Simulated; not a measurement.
# GeS (Pnma): spin-orbit coupling beyond the local functionals

Wanted: gaps of GeS (Pnma) with and without spin-orbit coupling, with cost.

Calculated with the unnamed code; density functionals with and without spin-orbit coupling, plane waves, PAW.

**Experimental background.**

- Gap 1.78 eV: optical gap: neutral exciton X, direct transition at Gamma, polarized along armchair; exciton binding not added; photoluminescence and reflectance contrast; 5 K; bulk crystal (“Anisotropic Optical and Vibrational Properties of GeS”, 2021, pmc:8624986).

- Gap 1.778 eV: optical gap: free neutral exciton (X) energy extrapolated to 0 K, armchair polarized, from PL; temperature-dependent photoluminescence, O'Donnell fit; 0 K; bulk crystal (about 50 nm thick flake encapsulated in h-BN) (“Optical properties of orthorhombic germanium sulfide: Unveiling the Anisotropic Nature of Wannier Exciton”, 2023, arxiv:2305.00174).

## (1) The starting structure

Symmetry: Pnma, No. 62, orthorhombic system. Conventional cell: a = 10.481 Å, b = 3.646 Å, c = 4.299 Å, α = 90.00°, β = 90.00°, γ = 90.00°. Nearest to Ge lie 3 S at 2.44 to 2.45 Å. Nearest to S lie 3 Ge at 2.44 to 2.45 Å. Farther neighbours and most contacts between anions are not listed.

The cell and positions come from the Crystallography Open Database and are kept as given unless a step says otherwise. The default PAW set here is soft_2. Its files were made with PBE.

## (2) HSE06, 2×4×4 mesh

This step: DFT, HSE06, plane waves, PAW.

input.yaml

```yaml
crystal:
  lattice:
    - [10.481, 0.0, 0.0]
    - [0.0, 3.646, 0.0]
    - [0.0, 0.0, 4.299]
  atoms:
    - { symbol: Ge, position: [0.1221, 0.25, 0.1277] }
    - { symbol: Ge, position: [0.3779, 0.75, 0.6277] }
    - { symbol: Ge, position: [0.6221, 0.25, 0.3723] }
    - { symbol: Ge, position: [0.8779, 0.75, 0.8723] }
    - { symbol: S, position: [0.8495, 0.25, 0.5023] }
    - { symbol: S, position: [0.6505, 0.75, 0.0023] }
    - { symbol: S, position: [0.3495, 0.25, 0.9977] }
    - { symbol: S, position: [0.1505, 0.75, 0.4977] }
kpoints:
  mp_grid: { grid: [2, 4, 4] }
  band_path:
    path:
      - [0.0, 0.0, 0.0]
      - [0.5, 0.0, 0.0]
      - [0.5, 0.5, 0.0]
      - [0.0, 0.5, 0.0]
      - [0.0, 0.0, 0.5]
      - [0.5, 0.0, 0.5]
      - [0.5, 0.5, 0.5]
      - [0.0, 0.5, 0.5]
      - [0.0, 0.0, 0.3]
    npoints: 1
hamiltonian:
  xc: hse06
scf:
  occupations: { method: fixed }
  n_extra_bands: 6
output:
  eigenvalues: true
```

Started as:

```bash
$ dft run input.yaml --threads 3 --pin off --max-ram 92160MiB --backend cuda --events-out ev --progress --plain --runs-dir out --devices 1 --max-vram 13GiB
```

Numbers of over 12 decimals in the logs are rounded to 6 here.

The program printed:

```text
scf.n_extra_bands = 6 over 40 filled bands (N_el = 80.0): the run solves 46 bands
GPUs: using 1 of 1 available (devices: 1).
Engine: dft, x86_64-unknown-linux-gnu
Pseudopotentials: kind: paw
Pseudopotential: Ge, paw, valence charge 14, recommended cutoff 420 eV (normal), Ge.paw
Pseudopotential: S, paw, valence charge 6, recommended cutoff 420 eV (normal), S.paw
Functional definition: HSE06
  parameter a = 0.25
  parameter omega = 0.11/bohr
  exchange = pbe_x - a*pbe_x_sr(omega) + a*exact_x_sr(omega)
  correlation = pbe_c
davidson cushion auto → on  (no smearing: the cushion is to keep the highest requested band from converging to the state above it; pin scf.eigensolver.cushion to override)
device memory: the entry about to start is reckoned to put 2.3 GiB on a device that reports 33.6 GiB free (of which the cap on the GPU budget leaves the run 13.0 GiB)
GPU FFT provider: cuFFT
GPU libraries: cuBLAS 13.8.2, cuFFT 12.4.0, cuSOLVER 12.3.4
Crystal: 8 atoms, lattice volume = 164.281 Å³
Basis set: ecut = 420 eV, 3225 PW (Γ)
Bands: 46, of which v1, the nominal top of the filled ones, is band 40 counted from 1 (39 counted from 0)
Symmetry: 8 space group operations
Space group: Pnma (ITA 62), of the structure as read, at distance tolerance 5.5e-5 Å
k-points: 18 of 32
Non-local potential: Ge, projectors of the file, l = 0: 2, l = 1: 2, l = 2: 3, l = 3: 1
Non-local potential: S, projectors of the file, l = 0: 2, l = 1: 2, l = 2: 2
PAW form: soft (Blöchl's): semilocal exchange-correlation on the pseudo side does not see the compensation charge
PAW frozen core: Ge, regenerated for the run's functional, and the local potential with it (the file was generated under x = pbe(κ = 0.804, μ = 0.219515), c = pbe(β = 0.066725))
PAW frozen core: S, regenerated for the run's functional, and the local potential with it (the file was generated under x = pbe(κ = 0.804, μ = 0.219515), c = pbe(β = 0.066725))
PAW one-centre angular grid: Ge, 590 points (default); XC on 64 Gauss nodes
PAW one-centre angular grid: S, 110 points (default); XC on 64 Gauss nodes
Initial density: superposition of atomic densities (neutral atoms: chi_scale 0, normalization atom), corrected by the library's trained network
Initial wavefunctions: pseudopotential atomic-orbital guess
GPU buffer pool allocated for 54000 grid points (all kernels)
GPU transforms: local potential and band sums: pruned to the plane-wave sphere, on 72×25×30
Functional: x = pbe(κ = 0.804, μ = 0.219515), c = pbe(β = 0.066725), warm-up for x = pbe(κ = 0.804, μ = 0.219515) + 0.25 (exact − pbe) at short range (hse, ω = 0.207870 Å⁻¹), c = pbe(β = 0.066725); HSE06 as pw.x's `hse` composes it (authors' and Libxc's form: `xc: wpbeh`)
[...]
Frozen-core exchange: fock
SCF iter   1: F=—  HF=-20795.362245 eV  |F-HF|=—  |Δ(HF+E_count)|=         —  Δρ=6.46e-5  dr2=9.22e-6  ethr=8.92e-7  ⟨swp⟩=3.0  Hψ=1892  notcnv=0
preconditioner: auto → none  [insulator: Δε(μ)=1.709 eV  Ē_g=9.959 eV  n_scr=44 (ndim 8)  ℏωp=18.3 eV  f_vac=0.000]
SCF iter   2: F=—  HF=-20795.362247 eV  |F-HF|=—  |Δ(HF+E_count)|=   1.82e-6  Δρ=2.56e-5  dr2=1.64e-6  ethr=9.79e-9  ⟨swp⟩=4.0  Hψ=3079  notcnv=0
SCF iter   3: F=—  HF=-20795.362250 eV  |F-HF|=—  |Δ(HF+E_count)|=   2.88e-6  Δρ=1.85e-5  dr2=5.59e-7  ethr=1.42e-9  ⟨swp⟩=4.1  Hψ=2635  notcnv=0  defer=5
SCF iter   4: F=—  HF=-20795.362250 eV  |F-HF|=—  |Δ(HF+E_count)|=   2.15e-7  Δρ=7.83e-6  dr2=1.29e-7  ethr=5.85e-10  ⟨swp⟩=3.0  Hψ=2252  notcnv=0
SCF iter   5: F=-20795.362250 eV  HF=-20795.362250 eV  |F-HF|=7.58e-8  |Δ(HF+E_count)|=   4.61e-7  Δρ=5.44e-6  dr2=9.40e-8  ethr=8.36e-11  ⟨swp⟩=4.4  Hψ=2641  notcnv=0  defer=7
SCF 3 converged in 5 iterations: F = -20795.362250 eV  dr2 = 9.40e-8
hybrid outer 2: dexx = +4.859e-6 eV, tail = 2.80e-7 eV, Δε = 2.43e-3 eV (about 1.30e-4 eV left of the loop's levels)
device memory: the entry about to start is reckoned to put 0.9 GiB on a device that reports 32.1 GiB free (of which the cap on the GPU budget leaves the run 13.0 GiB)
NSCF: frozen V_eff on 9 k-points
hybrid SCF converged: 2 outer / 11 inner (+4 warm-up), last move |dexx| = 4.86e-6 eV, tail = 2.80e-7 eV
Stability not checked: this state was not tested for a lower state beside it, because the functional holds exact exchange (a hybrid, or Hartree-Fock), whose exchange loop this test does not read (fock_operator; see scf.lower_state_search)
Free energy (F): -20795.362250 eV
Frozen-core exchange: fock
Harris-Foulkes:  -20795.362250 eV  (|F-HF|=7.58e-8)
Internal energy: -20795.362250 eV  (E = F + TS)
E sigma→0 (E₀):  -20795.362250 eV
Fermi energy:    7.214272 eV
--- Per-component energies (eV) ---
  E_band       = -781.498910
  E_kinetic    = 859.883513
  E_local      = -10259.694848  (includes V_loc(G=0)·N_el)
  E_nonlocal   = 1773.888795
  E_hartree    = 4437.885527
  E_xc         = -554.750960
  E_vxc        = -487.456967  (∫ρ·V_xc dr)
  E_exx        = -261.833595  (= α·E_x^exact, valence–valence)
  E_paw        = -10338.830598  (= ΣΔE_a)
  E_vpaw       = -1020.214684  (= ΣTr[D̂ρ^β])
  E_aug_tail   = 0.001342  (compensation charges beyond the density's cutoff)
  E_ewald      = -6450.076537
  E_core_change = -1.834888  (= ΣΔE_core)
  E_smearing   = -0.000000  (= −TS)
  E_closure    = -0.000000  (closes the sum)
  Σ components = -20795.362250   (vs F -20795.362250, Δ=0.00e0)
--- Band table (eV; the first three rows and the last of 18) ---
  k-point 0: bands = [... 36 lower, 5.2859, 6.2137, 6.2632, 7.2143, 8.9238, 10.4417, 10.6979, 11.0562, ... 2 higher]
  k-point 1: bands = [... 36 lower, 5.3817, 6.0454, 6.9600, 7.1456, 9.3681, 9.7850, 10.3431, 10.7250, ... 2 higher]
  k-point 2: bands = [... 36 lower, 6.2061, 6.2061, 7.1283, 7.1283, 9.5731, 9.5731, 10.4801, 10.4801, ... 2 higher]
  k-point 17: bands = [... 36 lower, 5.5624, 5.5624, 5.5624, 5.5624, 10.7478, 10.7478, 10.7478, 10.7478, ... 2 higher]
```

Elapsed: 43 s, on 1 × NVIDIA H100 80GB HBM3 (shared by 6 runs) with 3 threads of AMD EPYC 7R13 (Zen 3), shared host; peak memory 1.4 GiB; 62 s of CPU time.

The column dr2 measures how far the density is from self-consistency, as an energy; F and HF (Harris–Foulkes) agree once it is small.

This step gave:

```yaml
gap: 1.669 eV
valence_top_at: k = (0.000, 0.000, 0.300)
conduction_bottom_at: Γ
least_direct_gap: 1.709 eV
exact_exchange_fraction: 0.25
```

The gap is indirect, with the least direct gap 0.04 eV higher.

## (3) HSE06+SOC, 2×4×4 mesh

Spin-orbit coupling can split or shift the edges; a non-collinear run measures by how much.

This step: DFT, HSE06 with spin-orbit coupling, plane waves, PAW.

Edit input.yaml of step 2 so:

```diff
@@ -32,3 +32,6 @@
   occupations: { method: fixed }
-  n_extra_bands: 6
+  n_extra_bands: 12
+magnetization:
+  noncollinear: true
+  spin_orbit: true
 output:
```

The program printed:

```text
[...]
GPUs: using 1 of 1 available (devices: 1).
[...]
non-collinear run that drives no moment, with spin-orbit: no starting moment large enough to seed its density (crystal.atoms[].spin), no starting occupations that ask for one, no magnetisation constraint and no magnetic field, so the semilocal B_xc is pinned to zero
[...]
GPU FFT provider: cuFFT
GPU libraries: cuBLAS 13.8.2, cuFFT 12.4.0, cuSOLVER 12.3.4
Crystal: 8 atoms, lattice volume = 164.281 Å³
Basis set: ecut = 420 eV, 3225 PW (Γ)
Bands: 92, of which v1, the nominal top of the filled ones, is band 80 counted from 1 (79 counted from 0)
Symmetry: 8 space group operations + 8 with time reversal
[...]
k-points: 18 of 32
Projection manifold: j_resolved (fully-relativistic pseudo-atomic orbitals)
[...]
GPU buffer pool allocated for 54000 grid points (all kernels)
[...]
SCF iter   1: F=—  HF=-20790.706778 eV  |F-HF|=—  |Δ(HF+E_count)|=         —  Δρ=2.87e-2  dr2=1.18e0  dr2_m=0.00e0 (ungated)  ethr=1.00e-1  |M|=0.00e0 ∫|m|=0.00e0 μB  |m|>n=0.0e0 m-floor=0.0e0 τ_xc=0.0e0  β_m=0.30  ⟨swp⟩=3.9  Hψ=6075  notcnv=0
[...]
SCF iter   6: F=-20790.668195 eV  HF=-20790.668226 eV  |F-HF|=3.12e-5  |Δ(HF+E_count)|=   2.93e-4  Δρ=2.10e-4  dr2=6.43e-5  dr2_m=0.00e0 (ungated)  ethr=1.66e-6  |M|=0.00e0 ∫|m|=0.00e0 μB  |m|>n=0.0e0 m-floor=0.0e0 τ_xc=0.0e0  ⟨swp⟩=3.0  Hψ=4210  notcnv=0
SCF 1 stopped early in 6 iterations: F = -20790.668195 eV  dr2 = 6.43e-5
[...]
GPU FFT provider: cuFFT
GPU libraries: cuBLAS 13.8.2, cuFFT 12.4.0, cuSOLVER 12.3.4
Projection manifold: j_resolved (fully-relativistic pseudo-atomic orbitals)
[...]
GPU buffer pool allocated for 54000 grid points (all kernels)
[...]
Frozen-core exchange: fock
SCF iter   1: F=—  HF=-20792.491770 eV  |F-HF|=—  |Δ(HF+E_count)|=         —  Δρ=9.15e-3  dr2=6.01e-2  dr2_m=0.00e0 (ungated)  ethr=8.04e-7  |M|=0.00e0 ∫|m|=0.00e0 μB  |m|>n=0.0e0 m-floor=0.0e0 τ_xc=0.0e0  β_m=0.30  ⟨swp⟩=7.1  Hψ=9285  notcnv=0
[...]
SCF iter   7: F=-20792.474772 eV  HF=-20792.474775 eV  |F-HF|=2.46e-6  |Δ(HF+E_count)|=   2.92e-5  Δρ=4.68e-5  dr2=1.08e-5  dr2_m=0.00e0 (ungated)  ethr=8.13e-8  |M|=0.00e0 ∫|m|=0.00e0 μB  |m|>n=0.0e0 m-floor=0.0e0 τ_xc=0.0e0  ⟨swp⟩=3.0  Hψ=4306  notcnv=0
SCF 2 stopped early in 7 iterations: F = -20792.474772 eV  dr2 = 1.08e-5
[...]
hybrid outer 1: dexx = +3.449e-2 eV, tail = 1.52e-4 eV
GPU FFT provider: cuFFT
GPU libraries: cuBLAS 13.8.2, cuFFT 12.4.0, cuSOLVER 12.3.4
Projection manifold: j_resolved (fully-relativistic pseudo-atomic orbitals)
GPU buffer pool allocated for 54000 grid points (all kernels)
[...]
Frozen-core exchange: fock
SCF iter   1: F=—  HF=-20792.474547 eV  |F-HF|=—  |Δ(HF+E_count)|=         —  Δρ=6.29e-5  dr2=5.73e-6  dr2_m=0.00e0 (ungated)  ethr=9.52e-7  |M|=0.00e0 ∫|m|=0.00e0 μB  |m|>n=0.0e0 m-floor=0.0e0 τ_xc=0.0e0  β_m=0.30  ⟨swp⟩=3.0  Hψ=3735  notcnv=0
[...]
SCF iter   5: F=-20792.474552 eV  HF=-20792.474552 eV  |F-HF|=5.97e-8  |Δ(HF+E_count)|=   2.95e-7  Δρ=5.10e-6  dr2=5.01e-8  dr2_m=0.00e0 (ungated)  ethr=7.25e-11  |M|=0.00e0 ∫|m|=0.00e0 μB  |m|>n=0.0e0 m-floor=0.0e0 τ_xc=0.0e0  ⟨swp⟩=4.8  Hψ=5386  notcnv=0  defer=10
SCF 3 converged in 5 iterations: F = -20792.474552 eV  dr2 = 5.01e-8
[...]
NSCF: frozen V_eff on 9 k-points
[...]
Magnetization: |M| = 0.0000 μB,  M = (+0.0000, +0.0000, +0.0000) μB
Absolute magnetization: 0.0000 μB (∫|m|)
  site 0: m = (+0.0000, +0.0000, +0.0000) μB, |m| = 0.0000 μB  (R = 1.01 Å)
  site 1: m = (+0.0000, +0.0000, +0.0000) μB, |m| = 0.0000 μB  (R = 1.01 Å)
  site 2: m = (+0.0000, +0.0000, +0.0000) μB, |m| = 0.0000 μB  (R = 1.01 Å)
  site 3: m = (+0.0000, +0.0000, +0.0000) μB, |m| = 0.0000 μB  (R = 1.01 Å)
  site 4: m = (+0.0000, +0.0000, +0.0000) μB, |m| = 0.0000 μB  (R = 1.01 Å)
  site 5: m = (+0.0000, +0.0000, +0.0000) μB, |m| = 0.0000 μB  (R = 1.01 Å)
  site 6: m = (+0.0000, +0.0000, +0.0000) μB, |m| = 0.0000 μB  (R = 1.01 Å)
  site 7: m = (+0.0000, +0.0000, +0.0000) μB, |m| = 0.0000 μB  (R = 1.01 Å)
Free energy (F): -20792.474552 eV
Frozen-core exchange: fock
[...]
Internal energy: -20792.474552 eV  (E = F + TS)
E sigma→0 (E₀):  -20792.474552 eV
Fermi energy:    7.215925 eV
[...]
--- Band table (eV; the first three rows and the last of 18) ---
  k-point 0: bands = [... 76 lower, 6.2631, 6.2631, 7.2159, 7.2159, 8.9202, 8.9202, 10.4394, 10.4394, ... 8 higher]
  k-point 1: bands = [... 76 lower, 6.9569, 6.9569, 7.1492, 7.1492, 9.3593, 9.3593, 9.7874, 9.7874, ... 8 higher]
  k-point 2: bands = [... 76 lower, 7.1284, 7.1284, 7.1284, 7.1284, 9.5681, 9.5681, 9.5681, 9.5681, ... 8 higher]
  k-point 17: bands = [... 76 lower, 5.5785, 5.5785, 5.5785, 5.5785, 10.7231, 10.7231, 10.7231, 10.7231, ... 8 higher]
```

Wall time 2.5 min (1 × NVIDIA H100 80GB HBM3 (shared by 6 runs) with 3 threads); peak memory 2.4 GiB; 4.4 min of CPU time.

Numbers from this step:

```
gap                     : 1.665 eV
valence top at          : k = (0.000, 0.000, 0.300)
conduction bottom at    : Γ
least direct gap        : 1.704 eV
exact-exchange fraction : 0.25
```

The gap is that of HSE06.

## (4) Together

Times are wall times on 1 × NVIDIA H100 80GB HBM3 (shared by 6 runs) with 3 threads of AMD EPYC 7R13 (Zen 3), shared host, good to a factor of about two.

```csv
level,gap (eV),with coupling (eV),change (eV),time,with coupling
HSE06,1.67,1.66,−0.005,43 s,2.5 min
```

## (5) Outcome

```yaml
hse06: 1.67 eV
hse06_soc: 1.66 eV
```

Spin-orbit coupling changes the gap by −0.005 eV and the least direct gap by −0.01 eV. Against experiment, by HSE06+SOC: the direct gap of 1.70 eV lies −0.08 eV from the measured 1.78 eV (exciton, 5 K, 2021); the direct gap of 1.70 eV lies −0.07 eV from the measured 1.778 eV (exciton, 0 K, encapsulated, 2023). An exciton line or allowed optical edge lies below the quasiparticle gap by the binding energy; a forbidden edge can push the onset above it. The lattice is static and excitons are left out.

[Paths, hosts, dates, memory and timing lines, banners, echoed tables and standing remarks are left out of the program output.]

[Logs are printed without paths, hosts, clocks, repeated set-up lines and the standing remarks that a program may print on its own settings, such as how far it seeks lower states.]

[Runs of the session that timed out or met a known fault of the program may be left out.]

[Cells called generated may have been cut or substituted from an entry of the Crystallography Open Database or the Materials Project.]

[Hosts, paths, dates, database ids (printed as entryN), source tags and the programs' standing remarks are cut or masked in the printed files.]
